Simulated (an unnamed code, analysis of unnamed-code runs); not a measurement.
# Charge state 0 of V_Br (site 2) in Li6MgBr8 (Fm-3m)

How does the lattice of Li6MgBr8 (Fm-3m) respond to V_Br (site 2) at charge 0, and which states lie at the filling edge? The model is a cell of 60 host atoms with 1 Br taken out.

Method: plane-wave PAW DFT, LDA; relaxation and single points of a defect supercell, in the unnamed code.

### Step 1. The starting structure

The cell holds 59 atoms: 24 Li, 4 Mg and 31 Br. Cell: a = 10.635 Å, b = 10.635 Å, c = 10.635 Å, α = 90.0°, β = 90.0°, γ = 90.0°. It derives from Li6MgBr8 (space group Fm-3m). Nearest the centre at fractional (0.250, 0.250, 0.750): Li2 at 2.66 Å, Li7 at 2.66 Å, Li13 at 2.66 Å, Li9 at 2.66 Å, Li21 at 2.66 Å, Li17 at 2.66 Å, Br54 at 3.76 Å, Br48 at 3.76 Å.

Known beforehand: the electronic dielectric constant, 3.52, and the static one, 11.03, from a response run on this crystal (DFPT, PBEsol) at that run's own cell.

The cell's shortest repeat is 10.6 Å.

Spin is on, and the cell's moment is fixed at 1 μB.

### Step 2. Relaxing the atoms, LDA

Each atom starts 0.08 Å or so off its site in a random direction: a symmetric start keeps its symmetry, and would miss off-centre moves and Jahn–Teller distortions. Forces are taken at the zone centre alone. The electron count is odd, so at least one spin is unpaired; this run locks the moment at 1 μB.

The input, q0_M1.relax_smeared/input.yaml:

```yaml
crystal:
  lattice:
    - [10.63463671, 0.0, 0.0]
    - [0.0, 10.63463671, 0.0]
    - [0.0, 0.0, 10.63463671]
  atoms:
    - { symbol: Li, position: [0.25, 0.0, 0.25] }
    - { symbol: Li, position: [0.25, 0.5, 0.75] }
    - { symbol: Li, position: [0.75, 0.0, 0.75] }
    - { symbol: Li, position: [0.75, 0.5, 0.25] }
    - { symbol: Li, position: [0.0, 0.25, 0.25] }
    - { symbol: Li, position: [0.0, 0.75, 0.75] }
    - { symbol: Li, position: [0.5, 0.25, 0.75] }
    - { symbol: Li, position: [0.5, 0.75, 0.25] }
    - { symbol: Li, position: [0.0, 0.25, 0.75] }
    - { symbol: Li, position: [0.0, 0.75, 0.25] }
    - { symbol: Li, position: [0.5, 0.25, 0.25] }
    - { symbol: Li, position: [0.5, 0.75, 0.75] }
    - { symbol: Li, position: [0.25, 0.0, 0.75] }
    - { symbol: Li, position: [0.25, 0.5, 0.25] }
    - { symbol: Li, position: [0.75, 0.0, 0.25] }
    - { symbol: Li, position: [0.75, 0.5, 0.75] }
    - { symbol: Li, position: [0.25, 0.25, 0.0] }
    - { symbol: Li, position: [0.25, 0.75, 0.5] }
    - { symbol: Li, position: [0.75, 0.25, 0.5] }
    - { symbol: Li, position: [0.75, 0.75, 0.0] }
    - { symbol: Li, position: [0.25, 0.25, 0.5] }
    - { symbol: Li, position: [0.25, 0.75, 0.0] }
    - { symbol: Li, position: [0.75, 0.25, 0.0] }
    - { symbol: Li, position: [0.75, 0.75, 0.5] }
    - { symbol: Mg, position: [0.0, 0.0, 0.0] }
    - { symbol: Mg, position: [0.0, 0.5, 0.5] }
    - { symbol: Mg, position: [0.5, 0.0, 0.5] }
    - { symbol: Mg, position: [0.5, 0.5, 0.0] }
    - { symbol: Br, position: [0.25, 0.25, 0.25] }
    - { symbol: Br, position: [0.25, 0.75, 0.75] }
    - { symbol: Br, position: [0.75, 0.25, 0.75] }
    - { symbol: Br, position: [0.75, 0.75, 0.25] }
    - { symbol: Br, position: [0.25, 0.25, 0.75] }
    - { symbol: Br, position: [0.25, 0.75, 0.25] }
    - { symbol: Br, position: [0.75, 0.25, 0.25] }
    - { symbol: Br, position: [0.75, 0.75, 0.75] }
    - { symbol: Br, position: [0.0, 0.2470069, 0.0] }
    - { symbol: Br, position: [0.0, 0.7470069, 0.5] }
    - { symbol: Br, position: [0.5, 0.2470069, 0.5] }
    - { symbol: Br, position: [0.5, 0.7470069, 0.0] }
    - { symbol: Br, position: [0.2529931, 0.0, 0.5] }
    - { symbol: Br, position: [0.2529931, 0.5, 0.0] }
    - { symbol: Br, position: [0.7529931, 0.0, 0.0] }
    - { symbol: Br, position: [0.7529931, 0.5, 0.5] }
    - { symbol: Br, position: [0.2470069, 0.0, 0.0] }
    - { symbol: Br, position: [0.2470069, 0.5, 0.5] }
    - { symbol: Br, position: [0.7470069, 0.0, 0.5] }
    - { symbol: Br, position: [0.7470069, 0.5, 0.0] }
    - { symbol: Br, position: [0.0, 0.0, 0.7529931] }
    - { symbol: Br, position: [0.0, 0.5, 0.2529931] }
    - { symbol: Br, position: [0.5, 0.0, 0.2529931] }
    - { symbol: Br, position: [0.5, 0.5, 0.7529931] }
    - { symbol: Br, position: [0.0, 0.0, 0.2470069] }
    - { symbol: Br, position: [0.0, 0.5, 0.7470069] }
    - { symbol: Br, position: [0.5, 0.0, 0.7470069] }
    - { symbol: Br, position: [0.5, 0.5, 0.2470069] }
    - { symbol: Br, position: [0.0, 0.2529931, 0.5] }
    - { symbol: Br, position: [0.0, 0.7529931, 0.0] }
    - { symbol: Br, position: [0.5, 0.2529931, 0.0] }
    - { symbol: Br, position: [0.5, 0.7529931, 0.5] }
  supercell: [1, 1, 1]
  defects: [{ vacancy: 32 }]
basis:
  ecutwfc: 420
  xc_grid: 2
hamiltonian:
  xc: lda
kpoints:
  mp_grid: { grid: [1, 1, 1] }
magnetization:
  spin_polarized: true
  initial_magnetization: 1
  spin_locking: { lock_magnetization: hard }
scf:
  occupations: { method: fermi_dirac, width: 0.01 }
  max_iter: 100
output:
  forces: true
  charged_corrections: { epsilon: 3.52, static_epsilon: 11.03 }
relax:
  f_tol: 0.01
  max_steps: 80
  random_displacement: { amplitude: 0.08, seed: 7 }
checkpoint:
  write: "../q0_M1.relax_smeared.run"
  compress: false
  write_wavefunctions: true
  write_every: 100000
```

Run with:

```bash
$ dft run input.yaml --threads 4 --pin off --max-ram 7536MiB --backend cpu --events-out ev --progress --plain --runs-dir out
```

Numbers of over 12 decimals in the logs are rounded to 6 here.

The program printed:

```text
[... repeated set-up lines and file paths are left out, and long positions are rounded to six places ...]
Engine: dft, x86_64-unknown-linux-gnu
Pseudopotentials: kind: paw
Pseudopotential: Li, paw, valence charge 3, recommended cutoff 420 eV (normal), Li.paw
Pseudopotential: Mg, paw, valence charge 10, recommended cutoff 420 eV (normal), Mg.paw
Pseudopotential: Br, paw, valence charge 7, recommended cutoff 420 eV (normal), Br.paw
Functional definition: SPW92
  exchange = slater_x
  correlation = pw_c
Crystal: 59 atoms, lattice volume = 1202.730 Å³
Basis set: ecut = 420 eV, 23583 PW (Γ), exchange–correlation on 144×144×144 points (8 copies of the dense FFT grid, shifted against one another)
Bands: 224, of which v1, the nominal top of the filled ones, is band 165 counted from 1 (164 counted from 0)
Symmetry: 1 space group operations
k-points: 1
Non-local potential: Li, projectors of the file, l = 0: 3, l = 1: 2, l = 2: 1
Non-local potential: Mg, projectors of the file, l = 0: 3, l = 1: 2, l = 2: 1
Non-local potential: Br, projectors of the file, l = 0: 2, l = 1: 2, l = 2: 2
PAW form: soft (Blöchl's): semilocal exchange-correlation on the pseudo side does not see the compensation charge
PAW frozen core: Mg, regenerated for the run's functional, and the local potential with it (the file was generated under x = pbe(κ = 0.804, μ = 0.219515), c = pbe(β = 0.066725))
PAW frozen core: Br, regenerated for the run's functional, and the local potential with it (the file was generated under x = pbe(κ = 0.804, μ = 0.219515), c = pbe(β = 0.066725))
PAW one-centre angular grid: Li, 110 points (default); XC on 64 Gauss nodes
PAW one-centre angular grid: Mg, 110 points (default); XC on 64 Gauss nodes
PAW one-centre angular grid: Br, 110 points (default); XC on 64 Gauss nodes
Initial density: superposition of atomic densities (chi_scale 0.1, normalization cell, long waves kept (reshape's long-wave potential 0.18 eV rms))
Starting moments: Σ|m| = 1 μB on 59 of 59 sites
Initial wavefunctions: pseudopotential atomic-orbital guess
Functional: x = slater, c = lda
SCF iter   1: F=—  HF=-96052.277786 eV  |F-HF|=—  |Δ(HF+E_count)|=         —  Δρ=1.82e-2 (↑1.67e-2 ↓1.82e-2)  dr2=2.30e1  dr2_m=3.90e-2  M=1.000 μB ∫|m|=1.006 μB  β_m=0.30  ethr=3.10e-3  ⟨swp⟩=7.0  Hψ=2042  notcnv=0  defer=90
preconditioner: auto → Resta (q_TF=auto, 2.198 Å⁻¹)  ε∞=3.8  [insulator: Δε(μ)=0.937 eV  Ē_g=8.755 eV  σ=0.010 eV  W_gap=1.00  n_scr=202 (ndim 8)  ℏωp=14.6 eV  f_vac=0.000  D(μ)=0.00/eV (n_scr^D=0)  ε∞_Penn≈3.8]
spin=Collinear: Resta preconditioning applied to the charge; magnetization (m = ρ↑ − ρ↓) channel mixes plain (no charge-response kernel on spin).
SCF iter   2: F=—  HF=-96047.774486 eV  |F-HF|=—  |Δ(HF+E_count)|=    4.50e0  Δρ=1.24e-2 (↑1.13e-2 ↓1.24e-2)  dr2=1.04e1  dr2_m=2.02e-2  M=1.000 μB ∫|m|=1.007 μB  β_m=0.60  ethr=3.10e-3  ⟨swp⟩=3.0  Hψ=537  notcnv=0  defer=108
SCF iter   3: F=—  HF=-96044.598829 eV  |F-HF|=—  |Δ(HF+E_count)|=    3.18e0  Δρ=2.21e-3 (↑2.13e-3 ↓2.21e-3)  dr2=3.60e-1  dr2_m=2.69e-4  M=1.000 μB ∫|m|=1.020 μB  β_m=0.80  ethr=3.10e-3  ⟨swp⟩=4.0  Hψ=693  notcnv=0  defer=108
SCF iter   4: F=—  HF=-96044.503382 eV  |F-HF|=—  |Δ(HF+E_count)|=   9.54e-2  Δρ=7.03e-4 (↑7.03e-4 ↓7.02e-4)  dr2=7.19e-2  dr2_m=1.38e-6  M=1.000 μB ∫|m|=1.023 μB  β_m=0.76  ethr=1.09e-4  ⟨swp⟩=3.0  Hψ=867  notcnv=0  defer=108
SCF iter   5: F=—  HF=-96044.484182 eV  |F-HF|=—  |Δ(HF+E_count)|=   1.92e-2  Δρ=1.78e-4 (↑1.67e-4 ↓1.78e-4)  dr2=3.46e-3  dr2_m=4.63e-6  M=1.000 μB ∫|m|=1.023 μB  β_m=0.88  ethr=2.19e-5  ⟨swp⟩=3.0  Hψ=549  notcnv=0  defer=108
SCF iter   6: F=—  HF=-96044.484767 eV  |F-HF|=—  |Δ(HF+E_count)|=   5.85e-4  Δρ=4.37e-5 (↑4.28e-5 ↓4.37e-5)  dr2=1.78e-4  dr2_m=2.37e-7  M=1.000 μB ∫|m|=1.022 μB  β_m=0.93  ethr=1.05e-6  ⟨swp⟩=2.5  Hψ=678  notcnv=0  defer=108
SCF iter   7: F=—  HF=-96044.485594 eV  |F-HF|=—  |Δ(HF+E_count)|=   8.27e-4  Δρ=1.04e-5 (↑1.04e-5 ↓1.03e-5)  dr2=1.08e-5  dr2_m=4.03e-9  M=1.000 μB ∫|m|=1.022 μB  β_m=0.96  ethr=5.40e-8  ⟨swp⟩=2.0  Hψ=723  notcnv=0  defer=108
SCF iter   8: F=-96044.485593 eV  HF=-96044.485593 eV  |F-HF|=1.66e-7  |Δ(HF+E_count)|=   6.93e-7  Δρ=2.57e-6 (↑2.57e-6 ↓2.53e-6)  dr2=4.27e-7  dr2_m=7.98e-11  M=1.000 μB ∫|m|=1.022 μB  ethr=7.60e-10  ⟨swp⟩=4.5  Hψ=1302  notcnv=0
SCF 1 converged in 8 iterations: F = -96044.485593 eV  dr2 = 4.27e-7
  greatest PAW one-centre occupation: 1.000 electrons in one spin orbital (limit 2), on the Mg atom at site 27 (counted from 0), in its partial waves of l = 0
relax step   1: F+E_penalty+E_count = -96044.48559330 eV  Δ(F+E_penalty+E_count) = +0.000e0 eV  max|allowed force component| = 5.941e-1 eV/Å  Δτ_max = 0.0000 Å  (8 SCF iters, dr2 threshold 2.50e-6 eV, accepted)
[... the SCF cycles and remarks between the steps are left out from here to the last step ...]
relax step   2: F+E_penalty+E_count = -96044.82148718 eV  Δ(F+E_penalty+E_count) = -3.359e-1 eV  max|allowed force component| = 2.929e-1 eV/Å  Δτ_max = 0.1929 Å  (6 SCF iters, dr2 threshold 2.21e-5 eV, accepted)
relax step   3: F+E_penalty+E_count = -96045.03701321 eV  Δ(F+E_penalty+E_count) = -2.155e-1 eV  max|allowed force component| = 1.156e-2 eV/Å  Δτ_max = 0.1146 Å  (6 SCF iters, dr2 threshold 5.36e-6 eV, accepted)
relax step   4: F+E_penalty+E_count = -96045.03701330 eV  Δ(F+E_penalty+E_count) = -8.383e-8 eV  max|allowed force component| = 1.148e-2 eV/Å  Δτ_max = 0.0000 Å  (3 SCF iters, accepted)
SCF iter   1: F=—  HF=-96045.038204 eV  |F-HF|=—  |Δ(HF+E_count)|=         —  Δρ=2.97e-4 (↑2.57e-4 ↓2.97e-4)  dr2=3.13e-3  dr2_m=1.21e-5  M=1.000 μB ∫|m|=1.023 μB  β_m=0.30  ethr=7.81e-6  ⟨swp⟩=6.0  Hψ=1124  notcnv=0  defer=108
SCF iter   2: F=—  HF=-96045.037775 eV  |F-HF|=—  |Δ(HF+E_count)|=   4.29e-4  Δρ=2.09e-4 (↑1.80e-4 ↓2.09e-4)  dr2=1.52e-3  dr2_m=6.27e-6  M=1.000 μB ∫|m|=1.023 μB  β_m=0.65  ethr=9.51e-7  ⟨swp⟩=1.0  Hψ=516  notcnv=0  defer=108
SCF iter   3: F=—  HF=-96045.037406 eV  |F-HF|=—  |Δ(HF+E_count)|=   3.69e-4  Δρ=1.79e-5 (↑1.68e-5 ↓1.79e-5)  dr2=1.79e-5  dr2_m=1.81e-8  M=1.000 μB ∫|m|=1.023 μB  β_m=0.79  ethr=4.61e-7  ⟨swp⟩=2.0  Hψ=619  notcnv=0  defer=108
SCF iter   4: F=—  HF=-96045.038285 eV  |F-HF|=—  |Δ(HF+E_count)|=   8.79e-4  Δρ=4.60e-6 (↑4.02e-6 ↓4.60e-6)  dr2=7.14e-7  dr2_m=5.54e-9  M=1.000 μB ∫|m|=1.023 μB  β_m=0.90  ethr=5.44e-9  ⟨swp⟩=2.0  Hψ=575  notcnv=0  defer=108
iter 5 did not close the SCF: its close was put off for a magnetic moment that had not settled (scf_convergence_deferred on its scf_iter line)
SCF iter   5: F=-96045.038285 eV  HF=-96045.038285 eV  |F-HF|=1.30e-9  |Δ(HF+E_count)|=   2.47e-7  Δρ=8.67e-7 (↑7.44e-7 ↓8.67e-7)  dr2=2.68e-8  dr2_m=3.57e-10  M=1.000 μB ∫|m|=1.023 μB  β_m=0.93  ethr=3.04e-11  ⟨swp⟩=4.0  Hψ=1375  notcnv=0
SCF iter   6: F=-96045.038285 eV  HF=-96045.038285 eV  |F-HF|=1.60e-10  |Δ(HF+E_count)|=   6.61e-9  Δρ=1.53e-7 (↑1.43e-7 ↓1.53e-7)  dr2=1.30e-9  dr2_m=9.95e-12  M=1.000 μB ∫|m|=1.023 μB  ethr=8.13e-12  ⟨swp⟩=1.0  Hψ=1123  notcnv=0
SCF 5 converged in 6 iterations: F = -96045.038285 eV  dr2 = 1.30e-9
relax step   5: F+E_penalty+E_count = -96045.03828492 eV  Δ(F+E_penalty+E_count) = -1.272e-3 eV  max|allowed force component| = 1.207e-3 eV/Å  Δτ_max = 0.0150 Å  (6 SCF iters, accepted)
NSCF: frozen V_eff on 1 k-points
the band table was solved once a step of the walk had ended and its energy, with any forces and stress, was formed, with the checks that follow a solve (2330 applications of the Hamiltonian). They found nothing against the state; [...]
SCF converged after 6 iterations
Stability checked in part: among states of this total moment the steps that led to this state did not find it unstable. No probe was made; neither looks for a lower state of another moment (fixed_total_moment; see scf.lower_state_search)
Magnetization: 1.0000 μB (165.0000 up, 164.0000 down)
Absolute magnetization: 1.0242 μB (∫|ρ↑−ρ↓|, with the PAW one-centre terms)
Spin contamination: 0.0009 ħ² per cell (⟨S²⟩ above its minimum at these occupations)
Per-site moments (μB) at R_I (Å): [(0.00234886, 1.094097), (0.023131, 1.089066), (0.00234841, 1.093940), [... 56 left out ...]
Free energy (F): -96045.038285 eV
Harris-Foulkes:  -96045.038285 eV  (|F-HF|=1.60e-10)
Internal energy: -96045.038285 eV  (E = F + TS)
E sigma→0 (E₀):  -96045.038285 eV
Fermi energy:    6.465394 (↑ 6.732619, ↓ 4.678214) eV
--- Per-component energies (eV) ---
  E_band       = -3904.215222
  E_kinetic    = 5026.192476
  E_local      = -16882.470834  (includes V_loc(G=0)·N_el)
  E_nonlocal   = 1824.417202
  E_hartree    = 5336.920048
  E_xc         = -8504.768871
  E_vxc        = -3778.500177  (∫ρ·V_xc dr)
  E_paw        = -68511.060116  (= ΣΔE_a)
  E_vpaw       = -767.694739  (= ΣTr[D̂ρ^β])
  E_aug_tail   = 0.000398  (compensation charges beyond the density's cutoff)
  E_ewald      = -14341.272355
  E_core_change = 7.003768  (= ΣΔE_core)
  E_smearing   = -0.000000  (= −TS)
  E_closure    = 0.000000  (closes the sum)
  Σ components = -96045.038285   (vs F -96045.038285, Δ=0.00e0)
--- Forces (eV/Å), atoms counted from 1 ---
  atom   1  Li     0.00073471     0.00024547    -0.00060746
  atom   2  Li    -0.00031877     0.00111973    -0.00027131
  [... 4 atoms left out ...]
  atom   7  Li    -0.00092151     0.00051613     0.00038133
  [... 1 atom left out ...]
  atom   9  Li    -0.00116851    -0.00053192    -0.00020690
  [... 3 atoms left out ...]
  atom  13  Li     0.00093134     0.00093584    -0.00000758
  [... 3 atoms left out ...]
  atom  17  Li    -0.00028002    -0.00003464    -0.00022185
  [... 3 atoms left out ...]
  atom  21  Li     0.00015789     0.00007815     0.00077950
  [... 14 atoms left out ...]
  atom  36  Br    -0.00028723    -0.00008360    -0.00051549
  [... 3 atoms left out ...]
  atom  40  Br    -0.00018322    -0.00039050    -0.00063436
  [... 7 atoms left out ...]
  atom  48  Br     0.00047450    -0.00043015     0.00026941
  [... 5 atoms left out ...]
  atom  54  Br     0.00049657     0.00017677    -0.00020877
  [... 5 atoms left out ...]
  max |Σ_I F_I| component: 4.43e-6 eV/Å
--- Band table (eV) ---
  k-point 0 ↑: bands = ["-70.7790", "-70.7789", "-70.7789", "-70.7787", [... 216 left out ...] "11.1615", "11.1623", "11.2485", "11.3221"]
  k-point 0 ↓: bands = ["-70.7789", "-70.7789", "-70.7788", "-70.7786", [... 216 left out ...] "11.1973", "11.1982", "11.2572", "11.3310"]
--- Relaxed structure (5 steps of the walk, 5 accepted, 0 SCFs on fresh bases) ---
  F+E_penalty+E_count = -96045.03828492 eV   max|allowed force component| = 1.207e-3 eV/Å
  atoms:
    - { symbol: Li, position: [0.250464, -0.000463, 0.249742] }
    - { symbol: Li, position: [0.250675, 0.497959, 0.749671] }
    [... 4 atoms left out ...]
    - { symbol: Li, position: [0.500116, 0.248855, 0.749673] }
    [... 1 atom left out ...]
    - { symbol: Li, position: [0.001603, 0.249027, 0.749657] }
    [... 3 atoms left out ...]
    - { symbol: Li, position: [0.250507, -0.000550, 0.749685] }
    [... 3 atoms left out ...]
    - { symbol: Li, position: [0.250723, 0.248875, -0.001050] }
    [... 3 atoms left out ...]
    - { symbol: Li, position: [0.250610, 0.248972, 0.500278] }
    [... 14 atoms left out ...]
    - { symbol: Br, position: [0.002425, 0.246295, -0.002067] }
    [... 3 atoms left out ...]
    - { symbol: Br, position: [0.253264, 0.000722, 0.501460] }
    [... 7 atoms left out ...]
    - { symbol: Br, position: [0.002325, 0.000742, 0.752321] }
    [... 5 atoms left out ...]
    - { symbol: Br, position: [0.498818, 0.000657, 0.747011] }
    [... 5 atoms left out ...]
```

Wall time 30 s (4 threads of Intel Xeon Platinum 8488C (Sapphire Rapids), shared host); peak memory 1.7 GiB; 1.9 min of CPU time.

Step by step:

```tsv
step	energy less that of the first step (eV)	largest force component (eV/Å)
1	0.0000	0.5941
2	-0.3359	0.2929
3	-0.5514	0.0116
4	-0.5514	0.0115
5	-0.5527	0.0012
```

The atoms that moved most (Å, from the sites as typed, ahead of the random displacement, the mean shift of all atoms taken out):

```tsv
atom	dx	dy	dz	length
Br40	-0.004	0.019	0.019	0.027
Br38	-0.019	0.004	0.019	0.027
Br41	-0.003	-0.019	-0.018	0.027
Br36	0.019	0.004	-0.018	0.027
Br51	-0.018	-0.019	-0.003	0.027
Br54	-0.019	0.018	0.004	0.027
Br48	0.018	0.019	-0.003	0.027
Br56	0.019	-0.003	0.018	0.026
```

The largest force component ends at 0.0012 eV/Å, within the tolerance of 0.01 eV/Å. The energy fell by 0.55 eV, counted from the randomly displaced start.

The atoms nearest to the centre after the run:

```tsv
atom	distance (Å)
Li2	2.637
Li9	2.642
Li17	2.648
Li21	2.656
Li7	2.660
Li13	2.665
Br53	3.721
Br41	3.723
Br36	3.726
Br45	3.729
Br51	3.730
Br56	3.732
Br58	3.736
Br48	3.737
Br44	3.740
Br38	3.740
```

[end of part 1 of 2]

[Logs are printed without paths, hosts, clocks, repeated set-up lines and the standing remarks that a program may print on its own settings, such as how far it seeks lower states.]

[Hosts, paths, dates, database ids (printed as entryN), source tags and the programs' standing remarks are cut or masked in the printed files.]

[A defect's name tells the site on which it was built; relaxed atoms can leave that site.]

[For some hosts the program warned that the k-mesh of the response run may be too coarse for force constants and the static dielectric constant; such warnings are not shown here.]
